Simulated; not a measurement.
# The valence band of GdTiSi as photoemission sees it, part 2 of 5

What would valence photoemission of GdTiSi look like, and what sets its shape?

DFT, PBEsol, plane-wave PAW, default files, scalar-relativistic (the session's first sound run).

So far: The starting structure; The base run.

## (2) The base run (continued)

The intensity has structure finer than the step of the table below, so its rows give means over 2 eV, whole bins alone (the curve runs from -23.6 to 1.38 eV). Peaks (eV: height): Ti L-alpha -0.4: 99.8; Si K-beta -1.6: 99.9; Si K-beta, E along x -1.5: 102; Si K-beta, E along y -1.5: 102; Si K-beta, E along z -1.8: 102.

Shapes are the site's partial DOS without matrix elements, which overweights lines from ligand s bands. Table of intensity by emission energy less the core level's binding energy, zero at the Fermi level; means over each step; values in % of the unpolarised maximum:

| emission energy less the core level's binding energy (eV) | Ti L-alpha | Si K-beta | Si K-beta, E along x | Si K-beta, E along y | Si K-beta, E along z | Si L2,3 |
| --- | --- | --- | --- | --- | --- | --- |
| -22 | 0.114 | 0.965 | 1.10 | 1.10 | 0.702 | 0.409 |
| -20 | 0.145 | 1.20 | 1.37 | 1.37 | 0.860 | 0.559 |
| -18 | 0.0874 | 0.561 | 0.634 | 0.634 | 0.415 | 0.289 |
| -16 | 0.0701 | 0.279 | 0.295 | 0.295 | 0.247 | 0.253 |
| -14 | 0.0894 | 0.276 | 0.279 | 0.279 | 0.269 | 0.387 |
| -12 | 0.136 | 0.361 | 0.358 | 0.358 | 0.367 | 0.780 |
| -10 | 0.280 | 0.591 | 0.582 | 0.582 | 0.608 | 2.82 |
| -8 | 2.03 | 1.57 | 1.57 | 1.57 | 1.58 | 45.1 |
| -6 | 2.32 | 3.18 | 3.08 | 3.08 | 3.39 | 34.4 |
| -4 | 7.06 | 26.7 | 25.7 | 25.7 | 28.7 | 4.53 |
| -2 | 36.4 | 78.9 | 77.8 | 77.8 | 81.1 | 4.19 |
| 0 | 54.7 | 27.3 | 26.9 | 26.9 | 27.7 | 2.02 |

Window up to 1.8 eV. Shell moments, by row:

| element | shell | occupied states an atom | centre of occupied part (eV) | rms width of occupied part (eV) | centre up to the window's top (eV) | rms width up to the window's top (eV) |
| --- | --- | --- | --- | --- | --- | --- |
| Gd | 6s | 0.5308 | -4.506 | 3.633 | -4.088 | 3.768 |
| Gd | 5p | 5.849 | -20.83 | 1.163 | -20.83 | 1.163 |
| Gd | 6p* | 0.2022 | -2.36 | 2.412 | -1.137 | 2.522 |
| Gd | 5d | 2.257 | -2.242 | 2.822 | -0.999 | 2.716 |
| Gd | 4f | 7.091 | -4.066 | 0.4424 | -1.566 | 2.596 |
| Ti | 4s | 0.6488 | -4.535 | 3.445 | -4.091 | 3.632 |
| Ti | 4p* | 0.1308 | -1.888 | 2.601 | -0.5733 | 2.42 |
| Ti | 3d | 2.895 | -1.352 | 1.801 | -0.1973 | 1.805 |
| Si | 3s | 1.294 | -6.923 | 2.094 | -6.771 | 2.346 |
| Si | 3p | 3.119 | -2.44 | 2.975 | -2.173 | 3.005 |

Shapes are the site's partial DOS without matrix elements, which overweights lines from ligand s bands. Emission peaks, by row:

| line | energy (eV) | height (%) |
| --- | --- | --- |
| Ti L-alpha | -0.4 | 100 |
| Si K-beta | -1.65 | 100 |
| Si K-beta, E along x | -1.55 | 102 |
| Si K-beta, E along y | -1.55 | 102 |
| Si K-beta, E along z | -1.85 | 101.9 |
| Si L2,3 | -7.05 | 100 |
| Si L2,3 | -3.1 | 6.866 |

Spin density in the ac plane at fractional y = 0.000, with atoms of Gd and Ti and Si within 0.2 Å of it.

Values in e/Å³, 24 rows by 14 columns, each cell a mean:
```
 0  0  0  0  0  0  0  0  0  0  0  0  0  0
 0  0  0  0  0  0  0  0  0  0  0  0  0  0
 0  0  0  0  0  0  0  0  0  0  0  0  0  0
 0  0  0  0  0  0  0  0  0  0  0  0  0  0
 0  0  0  0  0  0  0  0  0  0  0  0  0  0
 0  0  0  0  0  0  0  1  0  0  0  0  0  0
 0  0  0  0  0  1  3  4  2  1  0  0  0  0
 0  0  0  0  0  3  9 12  7  2  0  0  0  0
 0  0  0  0  0  3 10 13  7  2  0  0  0  0
 0  0  0  0  0  1  4  5  3  1  0  0  0  0
 0  0  0  0  0  0  1  1  0  0  0  0  0  0
 0  0  0  0  0  0  0  0  0  0  0  0  0  0
 0  0  0  0  0  0  0  0  0  0  0  0  0  0
 0  0  0  0  0  0  0  0  0  0  0  0  0  0
 0  0  0  0  0  0  0  0  0  0  0  0  0  0
 0  0  0  0  0  0  0  0  0  0  0  0  0  0
 0  0  0  0  0  0  0  0  0  0  0  0  0  0
 0  0  0  0  0  0  0  0  0  0  0  0  0  0
 0  0  0  0  0  0  0  0  0  0  0  0  0  0
 0  0  0  0  0  0  0  0  0  0  0  0  0  0
 0  0  0  0  0  0  0  0  0  0  0  0  0  0
 0  0  0  0  0  0  0  0  0  0  0  0  0  0
 0  0  0  0  0  0  0  0  0  0  0  0  0  0
 0  0  0  0  0  0  0  0  0  0  0  0  0  0
```
Columns run along a (4.0 Å), rows up along c (7.6 Å). Atoms in or near the plane, at fractional coordinates: Gd at (0.50, 0.65), Ti at (0.00, 0.00), Si at (0.50, 0.24).

Valence density in the ac plane at fractional y = 0.000, with atoms of Gd and Ti and Si within 0.2 Å of it. It is the smooth field of the valence electrons, not physical close to the nuclei.

Ten steps, logarithmic in the rise over the least value, from '0' (0 e/Å³) to '9' (12 e/Å³), each cell a mean:
```
98631111111378
76421100111257
33111000001123
11100111110011
00001222211000
00012456542100
00024688763100
00125899974200
00126899974200
00024788863100
00013466542000
00001233220000
00000111110000
00001111110000
00011222211100
00112222221100
00112221222110
00122200122210
01122210122211
11122222222211
22122222222122
65321222211245
88531111111368
99631111112479
```
Columns run along a (4.0 Å), rows up along c (7.6 Å). Atoms in or near the plane, at fractional coordinates: Gd at (0.50, 0.65), Ti at (0.00, 0.00), Si at (0.50, 0.24).

Electrostatic potential energy in the ac plane at fractional y = 0.000, with atoms of Gd and Ti and Si within 0.2 Å of it. With pseudopotentials it is smooth inside the atoms' cores, unlike the true potential.

Ten even steps from '0' (-39 eV) to '9' (15 eV), each cell a mean:
```
22469999998632
33689999999743
66899999999876
89999999999999
99999877889999
99997543468999
99985211136899
99973100015899
99873100015899
99985210136899
99987533458999
99998877789999
99999999999999
99999999999999
99999988899999
99998755689999
99997300148999
99986100027999
99996200037999
99997521368999
78898866789987
44689999999864
22479999998632
22369999998522
```
Columns run along a (4.0 Å; values clipped at the 3rd and 97th percentile), rows up along c (7.6 Å). Atoms in or near the plane, at fractional coordinates: Gd at (0.50, 0.65), Ti at (0.00, 0.00), Si at (0.50, 0.24).

Recipe: projected DOS times atomic cross section and asymmetry factor (linear light, 10° from the polarisation), occupied states only, Fermi edge at 20 K, a Lorentzian width of 0.1 eV growing by 0.08 eV per eV of binding energy, and a resolution of 0.15 eV. Curves are cut 10 eV under the photon energy, above any shell that the free atom's threshold puts out of reach, or at the lower edge of the window: 11.2 eV at 21.2 eV, 23.6 eV at 150 eV, 23.6 eV at 1486.7 eV and 23.6 eV at 9251.7 eV. A star in tables and legends marks shells that hold the states left over by the projection (0.7 % of the filled ones), a stand-in for orbitals that the files don't project on. Matrix elements of the solid and inelastic losses aren't modelled, nor non-dipole terms, which matter above 3 keV.

Share of each shell in the spectrum's area (%), by photon energy:

| shell | 21.2 eV | 150 eV | 1486.7 eV | 9251.7 eV |
| --- | --- | --- | --- | --- |
| Gd 5p | 0.0 | 2.4 | 37.5 | 89.1 |
| Gd 5d | 54.0 | 0.1 | 5.3 | 2.8 |
| Gd 4f | 6.1 | 79.2 | 52.3 | 3.0 |
| Ti 3d | 33.9 | 12.7 | 0.6 | 0.0 |
| Si 3s | 1.9 | 1.9 | 2.6 | 2.7 |
| Si 3p | 3.1 | 3.3 | 0.7 | 0.1 |

At the Fermi level the DOS is 4.63 states/eV a cell, and on the broadened curves Ti 3d holds 52 % of the total there.

## (3) With spin–orbit coupling

This step: DFT, PBEsol, plane-wave PAW, default files, with spin-orbit coupling.

Spin–orbit coupling splits and shifts levels of heavy atoms, so the bands are solved again with spinors.

input.yaml reads:

```yaml
crystal:
  lattice:
    - [4.046, 0.0, 0.0]
    - [0.0, 4.046, 0.0]
    - [0.0, 0.0, 7.64]
  atoms:
    - { symbol: Gd, position: [0.0, 0.5, 0.349], spin: 7.0, spin_axis: [0, 0, 1] }
    - { symbol: Gd, position: [0.5, 0.0, 0.651], spin: 7.0, spin_axis: [0, 0, 1] }
    - { symbol: Ti, position: [0.5, 0.5, 0.0], spin: 1.0, spin_axis: [0, 0, 1] }
    - { symbol: Ti, position: [0.0, 0.0, 0.0], spin: 1.0, spin_axis: [0, 0, 1] }
    - { symbol: Si, position: [0.0, 0.5, 0.756] }
    - { symbol: Si, position: [0.5, 0.0, 0.244] }
magnetization:
  noncollinear: true
  spin_orbit: true
kpoints:
  mp_grid: { grid: [8, 8, 6] }
  band_path:
    path:
      - [[0.0, 0.0, 0.0], [0.0, 0.5, 0.0], [0.5, 0.5, 0.0], [0.0, 0.0, 0.0], [0.0, 0.0, 0.5], [0.0, 0.5, 0.5], [0.5, 0.5, 0.5], [0.0, 0.0, 0.5]]
      - [[0.0, 0.5, 0.0], [0.0, 0.5, 0.5]]
      - [[0.5, 0.5, 0.0], [0.5, 0.5, 0.5]]
    npoints: 10
scf:
  occupations: { method: fermi_dirac, width: 0.05 }
  n_extra_bands: 32
hamiltonian:
  xc: pbesol
  pseudopotentials: { kind: paw_fr }
output:
  forces: true
  stress: true
  dos:
    projected: true
    de: 0.05
    e_range: [-30, 12]
    nscf_kmesh: { grid: [14, 14, 8] }
    method: { smearing: { sigma: 0.08, scheme: gaussian } }
  fatbands: true
```

Started as:

```console
> dft run input.yaml --threads 4 --pin off --max-ram 8192MiB --backend cpu --events-out ev --progress --plain --runs-dir out
```

Numbers of over 12 decimals in the logs are rounded to 6 here.

Log:

```text
Warning: output.stress: scf.convergence.dr2_threshold = 1e-7 eV (the SCF's general default) is looser than the 6e-10 eV advised for a printed stress (1e-10 eV for each atom of the cell: 6). What an SCF threshold leaves in a stress goes as its square root, and in the free energy as the threshold itself, and one threshold admits the most on a small cell: [figures from the program's tests cut] Set scf.convergence.dr2_threshold to 6e-10 eV or tighter. The threshold is an SCF's pass mark: one that does not reach it within its budget of iterations ends unconverged, or closes short of it on a stop that the run arms, and scf.convergence.dr2_threshold's page says what that costs each kind of run
[...]
Crystal: 6 atoms, lattice volume = 125.068 Å³
Basis set: ecut = 420 eV, 2457 PW (Γ), exchange–correlation on 60×60×108 points (8 copies of the dense FFT grid, shifted against one another)
Bands: 100, of which v1, the nominal top of the filled ones, is band 68 counted from 1 (67 counted from 0)
Symmetry: 8 space group operations + 8 with time reversal
[...]
k-points: 60 of 384 (time reversal used)
Projection manifold: j_resolved (fully-relativistic pseudo-atomic orbitals)
[...]
Starting moments: Σ|m| = 16 μB on 4 of 6 sites
[...]
SCF iter   1: F=—  HF=-24667.506038 eV  |F-HF|=—  |Δ(HF+E_count)|=         —  Δρ=3.63e-1  dr2=1.43e1  dr2_m=3.78e1  ethr=3.10e-3  |M|=1.56e1 ∫|m|=1.58e1 μB  |m|>n=0.0e0 m-floor=0.0e0 τ_xc=0.0e0 mc-row=0.0e0  β_m=0.30  ⟨swp⟩=6.0  Hψ=29778  notcnv=0  defer=113
[...]
spin=Noncollinear: Kerker preconditioning applied to the charge; magnetization (m_x, m_y, m_z) channels mix plain (no charge-response kernel on spin).
SCF iter   2: F=—  HF=-24668.609579 eV  |F-HF|=—  |Δ(HF+E_count)|=    1.10e0  Δρ=2.74e-1  dr2=3.86e0  dr2_m=2.16e1  ethr=3.10e-3  |M|=1.57e1 ∫|m|=1.58e1 μB  |m|>n=0.0e0 m-floor=0.0e0 τ_xc=2.3e-3 mc-row=0.0e0  β_m=0.30  ⟨swp⟩=3.8  Hψ=13029  notcnv=0  defer=836
[...]
SCF iter   8: F=—  HF=-24670.657374 eV  |F-HF|=—  |Δ(HF+E_count)|=   5.60e-2  Δρ=3.93e-2  dr2=4.18e-4  dr2_m=4.43e-1  ethr=7.22e-7  |M|=1.57e1 ∫|m|=1.59e1 μB  |m|>n=0.0e0 m-floor=0.0e0 τ_xc=4.4e-3 mc-row=0.0e0  β_m=0.30  ⟨swp⟩=3.0  Hψ=11715  notcnv=0  defer=290
[...]
spin-set hold released at iteration 8 (site moments contracting): the magnetisation degrees of freedom join the quasi-Newton model from the next iteration; the mixer history was flushed
SCF iter   9: F=—  HF=-24670.687756 eV  |F-HF|=—  |Δ(HF+E_count)|=   3.04e-2  Δρ=2.85e-2  dr2=3.92e-4  dr2_m=2.33e-1  ethr=6.14e-7  |M|=1.57e1 ∫|m|=1.58e1 μB  |m|>n=0.0e0 m-floor=0.0e0 τ_xc=4.5e-3 mc-row=0.0e0  β_m=0.65  ⟨swp⟩=2.0  Hψ=10873  notcnv=0  defer=290
[...]
SCF iter  28: F=-24670.763127 eV  HF=-24670.763127 eV  |F-HF|=1.32e-8  |Δ(HF+E_count)|=   3.50e-8  Δρ=9.42e-6  dr2=6.21e-9  dr2_m=2.54e-8  ethr=1.47e-10  |M|=1.38e1 ∫|m|=1.59e1 μB  |m|>n=0.0e0 m-floor=0.0e0 τ_xc=4.7e-3 mc-row=0.0e0  ⟨swp⟩=12.8  Hψ=31049  notcnv=0
at 4 of the mixer's solves, the last at iteration 19, it left a direction of its history that read negative out of its fit and stepped the other way along it
SCF 1 converged in 28 iterations: F = -24670.763127 eV  dr2 = 6.21e-9
[...]
NSCF: frozen V_eff on 93 k-points
[...]
SCF converged after 28 iterations
Magnetization: |M| = 13.8463 μB,  M = (+0.0000, -0.0000, +13.8463) μB
Absolute magnetization: 15.9174 μB (∫|m|, with the PAW one-centre terms)
  site 0: m = (-0.0000, -0.0000, +7.0543) μB, |m| = 7.0543 μB  (R = 1.23 Å)
  site 1: m = (+0.0000, -0.0000, +7.0543) μB, |m| = 7.0543 μB  (R = 1.23 Å)
  site 2: m = (-0.0000, +0.0000, -0.3847) μB, |m| = 0.3847 μB  (R = 1.13 Å)
  site 3: m = (+0.0000, -0.0000, -0.3847) μB, |m| = 0.3847 μB  (R = 1.13 Å)
  site 4: m = (+0.0000, +0.0000, -0.0312) μB, |m| = 0.0312 μB  (R = 1.13 Å)
  site 5: m = (+0.0000, +0.0000, -0.0312) μB, |m| = 0.0312 μB  (R = 1.13 Å)
Free energy (F): -24670.763127 eV
[...]
Internal energy: -24670.724159 eV  (E = F + TS)
E sigma→0 (E₀):  -24670.743643 eV
Entropy (-TS):   -0.038968 eV (-6.495 meV/atom)
Fermi energy:    12.046502 eV
[...]
--- Forces (eV/Å), atoms counted from 1 ---
  atom   1  Gd     0.00000000    -0.00000000    -0.16327749
  atom   2  Gd    -0.00000000     0.00000000     0.16327749
  atom   3  Ti     0.00000000    -0.00000000     0.00000000
  atom   4  Ti     0.00000000     0.00000000     0.00000000
  atom   5  Si     0.00000000     0.00000000     0.68554973
  atom   6  Si     0.00000000    -0.00000000    -0.68554973
  max |Σ_I F_I| component: 1.11e-16 eV/Å
--- Stress (GPa, compression-positive) ---
       -3.673070       0.000000       0.000000
        0.000000      -3.673070       0.000000
        0.000000       0.000000      -3.510920
  P = ⅓ Tr σ = -3.6190 GPa (-36.190 kbar)
--- Band table (eV; the first three rows and the last of 60) ---
  k-point 0: bands = [... 64 lower, 11.9166, 11.9555, 12.0059, 12.0909, 12.1730, 12.2358, 12.6159, 12.7516, ... 28 higher]
  k-point 1: bands = [... 64 lower, 11.9325, 11.9489, 11.9853, 12.1150, 12.1697, 12.2057, 12.3904, 12.5743, ... 28 higher]
  k-point 2: bands = [... 64 lower, 11.8279, 11.8347, 11.9582, 11.9798, 12.0394, 12.0895, 12.2088, 12.3601, ... 28 higher]
  k-point 59: bands = [... 64 lower, 11.4906, 11.4906, 11.7237, 11.7237, 11.7248, 11.7248, 12.2242, 12.2242, ... 28 higher]
```

Elapsed: 7.9 min, on 4 threads of Arm Neoverse V2, shared host; peak memory 2.6 GiB.

Numbers from this step:

* free energy: -24670.7631 eV
* energy at zero smearing: -24670.7436 eV
* smearing term TS: 0.03897 eV
* magnetization: 13.85 μB
* absolute magnetization: 15.92 μB
* symmetry operations: 8
* pressure: -3.619 GPa
* DOS at the Fermi level: 4.764 states/eV/cell

The electronic bands at the labelled points (eV, zero at the Fermi level; # counts the bands kept):

| point | #33 | #34 | #35 | #36 | #37 | #38 | #39 | #40 |
| --- | --- | --- | --- | --- | --- | --- | --- | --- |
| Γ | -0.13 | -0.09 | -0.04 | 0.04 | 0.12 | 0.19 | 0.57 | 0.70 |
| halfway | -0.53 | -0.11 | -0.08 | 0.03 | 0.28 | 0.55 | 0.61 | 0.66 |
| X | -0.46 | -0.46 | 0.23 | 0.23 | 0.32 | 0.32 | 0.45 | 0.45 |
| halfway | -0.48 | -0.48 | -0.32 | -0.32 | -0.09 | -0.09 | 0.60 | 0.60 |
| M | -0.38 | -0.38 | -0.28 | -0.28 | -0.27 | -0.27 | 0.30 | 0.30 |
| halfway | -0.56 | -0.45 | -0.33 | -0.26 | 0.19 | 0.34 | 0.49 | 0.64 |
| Γ | -0.13 | -0.09 | -0.04 | 0.04 | 0.12 | 0.19 | 0.57 | 0.70 |
| halfway | -0.17 | -0.16 | -0.04 | 0.04 | 0.06 | 0.14 | 0.25 | 0.35 |
| Z | -0.28 | -0.27 | -0.18 | -0.15 | -0.07 | -0.07 | -0.04 | 0.32 |
| halfway | -0.32 | -0.29 | -0.18 | -0.05 | 0.30 | 0.38 | 0.59 | 0.76 |
| R | -0.26 | -0.26 | 0.35 | 0.35 | 0.56 | 0.56 | 0.67 | 0.67 |
| halfway | -0.32 | -0.32 | -0.19 | -0.19 | -0.17 | -0.17 | 0.55 | 0.55 |
| A | -0.56 | -0.56 | -0.33 | -0.33 | -0.32 | -0.32 | 0.18 | 0.18 |
| halfway | -0.36 | -0.35 | -0.31 | -0.14 | 0.06 | 0.42 | 0.59 | 0.63 |
| Z | -0.28 | -0.27 | -0.18 | -0.15 | -0.07 | -0.07 | -0.04 | 0.32 |
| jump to X | -0.46 | -0.46 | 0.23 | 0.23 | 0.32 | 0.32 | 0.45 | 0.45 |
| halfway | -0.36 | -0.36 | 0.33 | 0.33 | 0.55 | 0.55 | 0.59 | 0.59 |
| R | -0.26 | -0.26 | 0.35 | 0.35 | 0.56 | 0.56 | 0.67 | 0.67 |
| jump to M | -0.38 | -0.38 | -0.28 | -0.28 | -0.27 | -0.27 | 0.30 | 0.30 |
| halfway | -0.47 | -0.47 | -0.34 | -0.34 | -0.30 | -0.30 | 0.24 | 0.24 |
| A | -0.56 | -0.56 | -0.33 | -0.33 | -0.32 | -0.32 | 0.18 | 0.18 |

Of the projections kept (Gd s, Gd d, Gd f, Ti s, Ti d, Si s, Si p, not projected), the largest for each band there; the rest of the weight can lie on other orbitals:

| point | #33 | #34 | #35 | #36 | #37 | #38 | #39 | #40 |
| --- | --- | --- | --- | --- | --- | --- | --- | --- |
| Γ | Ti d 0.56 | Si p 0.51 | Si p 0.58 | Ti d 0.46 | Si p 0.67 | Si p 0.68 | Gd d 0.93 | Gd f 0.60 |
| X | Ti d 0.57 | Ti d 0.57 | Ti d 0.50 | Ti d 0.50 | Ti d 0.78 | Ti d 0.78 | Ti d 0.41 | Ti d 0.41 |
| M | Ti d 0.35 | Ti d 0.35 | Si p 0.32 | Si p 0.32 | Ti d 0.73 | Ti d 0.73 | Ti d 0.83 | Ti d 0.83 |
| Γ | Ti d 0.56 | Si p 0.51 | Si p 0.58 | Ti d 0.46 | Si p 0.67 | Si p 0.68 | Gd d 0.93 | Gd f 0.60 |
| Z | Si p 0.63 | Si p 0.56 | Gd d 0.94 | Si p 0.65 | Ti d 0.66 | Si p 0.64 | Si p 0.37 | Ti d 0.78 |
| R | Ti d 0.49 | Ti d 0.49 | Ti d 0.79 | Ti d 0.79 | Ti d 0.65 | Ti d 0.65 | Gd f 0.60 | Gd f 0.60 |

The two runs compared:

| quantity | this run | base run | difference |
| --- | --- | --- | --- |
| DOS at the Fermi level (states/eV/cell) | 4.7638 | 4.6255 | 0.138 |

Of the bands kept, 5 cross the Fermi level on this path (spinor bands, one electron each).

(Part 2 of 5 ends here.)

[Logs are printed without paths, hosts, clocks, repeated set-up lines and the standing remarks that a program may print on its own settings, such as how far it seeks lower states.]

[Hosts, paths, dates, database ids (printed as entryN), source tags and the programs' standing remarks are cut or masked in the printed files.]

[Maps of the electrostatic potential energy from the program leave out the sawtooth potential of an applied field or a dipole correction, so their vacuum need not be flat; work functions include it.]

[Peak lists hold at most the 14 tallest peaks of each spectrum; further lines can be left out.]
